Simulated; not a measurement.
## RbBr (Fm-3m): refractive index against wavelength

The refractive index of RbBr (Fm-3m) below the direct gap (4.36 eV on the mesh) is read from one computed spectrum, n = √(Re ε).

Cell: a, b, c = 4.847, 4.847, 4.847 Å (primitive vectors), 2 atoms.

Method: PBE, independent particles, k-mesh 10×10×10 with interpolation inside its cells, Gaussian parameter 0.15 eV.

Launch of the response step: `dft run input.yaml --threads 4 --pin off --max-ram 8192MiB --backend cpu --events-out ev --progress --plain --runs-dir out`. The run took 9 s, on 4 threads of AMD EPYC 7R43 64-Core Processor (Zen 3) (shared host).

```
wavelength (nm)  photon energy E (eV)       n
           1064                 1.165  1.6895
            850                 1.459  1.6956
            700                 1.771  1.7040
            633                 1.959  1.7101
            532                 2.331  1.7245
            450                 2.755  1.7460
            405                 3.061       ?
```

In the single-oscillator model n² − 1 = E₀E_d/(E₀² − E²), so 1/(n² − 1) = E₀/E_d − E²/(E₀E_d) is linear in E².

Working, on the rows shown:

| x = E² (eV²) | y = 1/(n² − 1) |
| --- | --- |
| 1.35784 | 0.539255 |
| 2.12762 | 0.533316 |
| 3.13716 | 0.525316 |
| 3.83641 | 0.519631 |
| 5.43137 | 0.506611 |
| 7.59115 | 0.488158 |

Means: x̄ = 3.9136, ȳ = 0.51871. Σ(x − x̄)(y − ȳ) = -0.2145, Σ(x − x̄)² = 26.16. Slope = -0.2145 / 26.16 = -0.008201; intercept = ȳ − slope · x̄ = 0.55081. Turned back into n, the line misses the rows shown by at most 0.00048.

Question: Predict the last column of the withheld row from the fit.

Answer: At x = 9.3718 the line gives y = 0.47395, that is 1.7635. The run gave 1.7656, so the extrapolation is off by 0.0021, 3 % of the range in the table.

Refitted with all rows, the slope is -0.008351 and the intercept 0.55128. These give E₀ = √(intercept/−slope) = 8.12 eV and E_d = E₀/intercept = 14.7 eV; E₀ is 1.9 times the direct gap. The electronic limit at long wavelengths, without lattice vibrations, is n = √(1 + 1/intercept) = 1.677. The cell comes from an older database entry, whose edges can be off by a per cent or so. Excitons are left out and so are local fields; PBE gaps are as a rule too small. Spin-orbit coupling is left out.

[Logs are printed without paths, hosts, clocks, repeated set-up lines and the standing remarks that a program may print on its own settings, such as how far it seeks lower states.]
